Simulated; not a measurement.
# BP (F-43m): B_i (6-fold void), q = 0, part 2 of 2

How does the lattice of BP (F-43m) respond to B_i (6-fold void) at charge 0, and which states lie at the filling edge? The model is a cell of 54 host atoms with 1 B put in.

Plane-wave PAW DFT, r2SCAN; relaxation and single points of a defect supercell.

So far: Starting point; Relaxation, r2SCAN.

### Step 3. Single point on the relaxed structure

Level of this step: plane-wave PAW DFT, r2SCAN; single point of a neutral defect supercell on the structure relaxed with r2SCAN; PAW set soft_1.

This run also reports how far each state near the gap is spread, and the spin density at the nuclei.

q0_M1.point/input.yaml reads:

```yaml
crystal:
  checkpoint: "../q0_M1.relax.run"
  host: checkpoint
basis:
  ecutwfc: 500
  xc_grid: 2
hamiltonian:
  xc: r2scan
  pseudopotentials: { kind: paw, paw: { folder: soft_1 } }
kpoints:
  mp_grid: { grid: [2, 2, 2], shift: [0.5, 0.5, 0.5] }
magnetization:
  spin_polarized: true
  initial_magnetization: 1
  spin_locking: { lock_magnetization: hard }
scf:
  occupations: { method: fixed }
  max_iter: 80
output:
  forces: true
  eigenvalues: true
  charged_corrections:
    epsilon: 9.31
    static_epsilon: 9.42
    defect_position: [0.791667, 0.125, 0.291667]
  eigenstates: { localisation: true }
  populations: true
  efg: {}
checkpoint:
  read: "../q0_M1.relax.run"
  write: "../q0_M1.point.run"
  compress: false
  write_wavefunctions: false
  write_every: 100000
```

Launch:

```bash
> dft run input.yaml --threads 4 --pin off --max-ram 7536MiB --backend cpu --events-out ev --progress --plain --runs-dir out
```

Numbers of over 12 decimals in the logs are rounded to 6 here.

The program printed:

```text
[...]
crystal.checkpoint: the structure is that of <dir>, a `relax` run, at its step 7: its result, under r2scan at a charge of 0 e; 55 atoms read, 0 with a starting moment; crystal.structure_sha256 for this input is
[...]
Crystal: 55 atoms, lattice volume = 630.129 Å³
Basis set: ecut = 500 eV, 16049 PW (Γ), exchange–correlation on 144×144×144 points (8 copies of the dense FFT grid, shifted against one another)
Bands: 165, of which v1, the nominal top of the filled ones, is band 110 counted from 1 (109 counted from 0)
Symmetry: 1 space group operations
[...]
k-points: 4 of 8 (time reversal used)
[...]
Stability of the state it starts from, as read at its close in the collinear treatment: not read, because the mixer in use, unlike msr1, does not test its closes by its own steps (another_mixer); its run was given moments
Starting moments: Σ|m| = 1 μB on 55 of 55 sites; this step starts from the density that it was given
[...]
SCF iter   1: F=—  HF=-24900.387381 eV  |F-HF|=—  |Δ(HF+E_count)|=         —  Δρ=2.88e-7 (↑2.87e-7 ↓2.88e-7)  dr2=1.75e-9  dr2_τ=8.28e-12  dr2_m=1.16e-11  M=1.000 μB ∫|m|=1.122 μB  β_m=1.20  ethr=2.53e-12  ⟨swp⟩=3.5  Hψ=3098  notcnv=0
[...]
SCF iter   2: F=-24900.387381 eV  HF=-24900.387381 eV  |F-HF|=4.98e-10  |Δ(HF+E_count)|=  2.95e-10  Δρ=2.20e-7 (↑2.18e-7 ↓2.20e-7)  dr2=1.02e-9  dr2_τ=4.65e-12  dr2_m=1.47e-12  M=1.000 μB ∫|m|=1.122 μB  ethr=1.00e-12  ⟨swp⟩=2.0  Hψ=2228  notcnv=0
SCF 1 converged in 2 iterations: F = -24900.387381 eV  dr2 = 1.02e-9
[...]
this state was not tested for a lower state beside it, because the mixer in use, unlike msr1, does not test its closes by its own steps (another_mixer; see scf.mixing.algorithm and scf.lower_state_search)
SCF converged after 2 iterations
Magnetization: 1.0000 μB (110.0000 up, 109.0000 down)
Absolute magnetization: 1.1243 μB (∫|ρ↑−ρ↓|, with the PAW one-centre terms)
[...]
Per-site moments (μB) at R_I (Å): [(0.00342342, 0.796452), (0.00353228, 0.807802), (0.00592354, 0.765275), [... 52 left out ...]
Free energy (F): -24900.387381 eV
[...]
Internal energy: -24900.387381 eV  (E = F + TS)
E sigma→0 (E₀):  -24900.387381 eV
Fermi energy:    10.708068 (↑ 10.875730, ↓ 10.258815) eV
[...]
--- Forces (eV/Å), atoms counted from 1 ---
  atom   1  B     -0.00001850    -0.00223637     0.00812911
  atom   2  P     -0.00541461     0.00319604    -0.00799995
  atom   3  B     -0.00183015     0.00540151     0.00449080
  [... 16 atoms left out ...]
  atom  20  P     -0.00446418     0.00879645    -0.00477544
  [... 17 atoms left out ...]
  atom  38  P     -0.00717873    -0.00427442    -0.00249035
  atom  39  B      0.00387706    -0.00080092     0.01176940
  [... 1 atom left out ...]
  atom  41  B     -0.00052289    -0.00109976     0.00666808
  atom  42  P      0.00131597     0.00348004    -0.01072729
  [... 2 atoms left out ...]
  atom  45  B      0.00952522    -0.00696063     0.00454726
  [... 4 atoms left out ...]
  atom  50  P      0.00898291    -0.00168001    -0.00533256
  [... 1 atom left out ...]
  atom  52  P     -0.00096243     0.00125774    -0.00641191
  [... 2 atoms left out ...]
  atom  55  B     -0.01449759    -0.00386341    -0.01282396
  max |Σ_I F_I| component: 2.04e-3 eV/Å
--- PAW observables at the nuclei: V_zz in 10²¹ V/m², potentials from the cell's mean, atoms counted from 1 ---
  [... 4 lines on atoms farther from the defect left out ...]
  atom   3  B  V_zz =    -0.555592   η = 0.4333   by run symmetry: allowed
            electrostatic potential = -325.368434 V   contact ρ = 485.097231 e/Å³   contact ρ_s (e/Å³): all electrons +0.119922, valence +0.109081
  [... 32 lines on atoms farther from the defect left out ...]
  atom  20  P  V_zz =    -4.614636   η = 0.0559   by run symmetry: allowed
[...]
atom  38  P  V_zz =    -4.453579   η = 0.0210   by run symmetry: allowed
[...]
atom  39  B  V_zz =    -0.526934   η = 0.3647   by run symmetry: allowed
[...]
atom  41  B  V_zz =    -0.089582   η = 0.5309   by run symmetry: allowed
[...]
atom  42  P  V_zz =    -0.291703   η = 0.7246   by run symmetry: allowed
[...]
atom  45  B  V_zz =    -0.558772   η = 0.4718   by run symmetry: allowed
[...]
atom  50  P  V_zz =    -4.582770   η = 0.0455   by run symmetry: allowed
[...]
atom  52  P  V_zz =    +0.344976   η = 0.5392   by run symmetry: allowed
[...]
atom  55  B  V_zz =    -2.939137   η = 0.0067   by run symmetry: allowed
[...]
--- Band table (eV; the first three rows and the last of 8) ---
[...]
[... further k-points left out ...]
--- Löwdin populations: 55 sites ---
  site symbol       q [e]    m [muB]
     0      B      3.6578     0.0076
     1      P      4.2919     0.0066
     2      B      3.5147     0.0128
  [... 16 atoms left out ...]
    19      P      4.1438     0.0410
  [... 17 atoms left out ...]
    37      P      4.1472     0.0455
    38      B      3.5143     0.0229
  [... 1 atom left out ...]
    40      B      3.6504     0.0062
    41      P      4.2867     0.0092
  [... 2 atoms left out ...]
    44      B      3.5136     0.0127
  [... 4 atoms left out ...]
    49      P      4.1445     0.0410
  [... 1 atom left out ...]
    51      P      4.2861     0.0078
  [... 2 atoms left out ...]
    54      B      3.4892     0.3015
  spilling = 0.009209 (of n_electrons = 219.000000)
```

It took 65 s on 4 threads of Intel Xeon Platinum 8259CL at 2.50GHz (Skylake/Cascade Lake), shared host; peak memory 3 GiB.

States next to the filling edge at the first k-point, on the run's own zero (eigenstates.tsv). The participation number counts the atoms that a state is spread over, of 55; bands count from 0.

```tsv
spin	band	energy (eV)	occupation	participation	largest share on	share
down	103	8.085	1.00	53.5	B11	0.03
down	104	8.111	1.00	52.0	B35	0.03
down	105	8.304	1.00	53.8	B41	0.02
down	106	9.012	1.00	53.6	B35	0.03
down	107	9.093	1.00	53.7	B31	0.02
down	108	9.608	1.00	9.6	B55	0.30
down	109	10.540	0.00	22.6	B55	0.13
down	110	10.986	0.00	47.1	P38	0.06
down	111	10.999	0.00	42.5	P50	0.06
down	112	11.334	0.00	52.3	B33	0.03
down	113	11.451	0.00	49.8	P50	0.03
up	104	8.090	1.00	51.8	B25	0.03
up	105	8.284	1.00	53.6	B41	0.02
up	106	8.961	1.00	47.9	B55	0.06
up	107	9.076	1.00	53.5	B31	0.02
up	108	9.305	1.00	10.7	B55	0.28
up	109	10.240	1.00	19.4	B55	0.15
up	110	10.925	0.00	39.0	P20	0.06
up	111	10.947	0.00	45.7	P38	0.06
up	112	11.303	0.00	52.3	B33	0.03
up	113	11.427	0.00	49.6	P26	0.03
up	114	11.526	0.00	50.2	P12	0.03
```

Löwdin populations of the atoms near the centre, and their excess over far atoms of the same element, which can also hold differences between inequivalent host sites (the log counts sites from 0):

```tsv
atom	distance from the centre (Å)	electrons	excess
B55	0.04	3.489	-0.148
B3	1.86	3.515	-0.123
B39	1.86	3.514	-0.123
B45	1.86	3.514	-0.124
P38	1.93	4.147	-0.145
P50	1.94	4.144	-0.148
P20	1.94	4.144	-0.148
P42	2.94	4.287	-0.006
```

The largest moments in the atoms' spheres: B55 0.15, P38 0.03, B9 0.02, P50 0.02, P20 0.02, P14 0.02 μB.

Isotropic hyperfine couplings from the contact spin densities (Fermi contact term with core polarisation, no dipolar part), the largest:

```tsv
atom	isotope	distance from the centre (Å)	contact spin density (e/Å³)	A (MHz)
B55	11B	0.04	2.93	623.6
P38	31P	1.93	1.30	350.1
P20	31P	1.94	1.16	312.3
P50	31P	1.94	1.16	312.2
P14	31P	3.71	0.839	225.2
P26	31P	3.72	0.828	222.2
P32	31P	3.72	0.729	195.6
P40	31P	4.36	0.208	55.8
B39	11B	1.86	0.202	43.0
P46	31P	4.36	0.155	41.5
```

From the caveats of place-levels on the r2SCAN run of this state at a 2×2×2 shifted mesh, each cut to its opening words:

- charge 0 (1 μB): its alignment with the host at atomic sites is doubtful: the mean over the far sites moves by -0.0514 eV from their farther parts to their nearer, more than [...]
- charge 0 (1 μB): flagged: stability check not made

### Step 4. Summary of results

```yaml
charge: 0
total_moment: 1.00 μB, locked in the input
energy_gained_in_the_first_finished_relaxation_of_this_state_as_set_up: 1.80 eV, from the start as set up
largest_displacement_from_the_places_given_at_the_start: 0.09 Å
neighbours_of_b55: B 1.85, B 1.85, B 1.86, P 1.94, P 1.95, P 1.95 Å
states_at_the_filling_edge: highest filled above lowest empty
```

In words: At charge 0 the cell relaxes by 1.80 eV from its start (a figure that depends in part on that start) in its first finished relaxation; after the last one (r2SCAN) atoms stand up to 0.09 Å from the places given at the start. place-levels (r2SCAN) holds charge 0 at 1 μB, and puts (+1/0) at 1.01 eV above the valence top, with a gap of 1.41 eV. The energy fell by 1.802 eV from the randomly displaced start; against the sites as typed, P20 ends farthest off, by 0.09 Å, once the mean shift is taken out. Under r2SCAN at a 2×2×2 shifted mesh, the highest filled level lies above the lowest empty one, over k-points or spin channels, which fixed occupations don't describe. Keep in mind: r2SCAN makes the gap too small and tends to spread out bound carriers.

[Logs are printed without paths, hosts, clocks, repeated set-up lines and the standing remarks that a program may print on its own settings, such as how far it seeks lower states.]

[Hosts, paths, dates, database ids (printed as entryN), source tags and the programs' standing remarks are cut or masked in the printed files.]

[A defect's name tells the site on which it was built; relaxed atoms can leave that site.]

[For some hosts the program warned that the k-mesh of the response run may be too coarse for force constants and the static dielectric constant; such warnings are not shown here.]
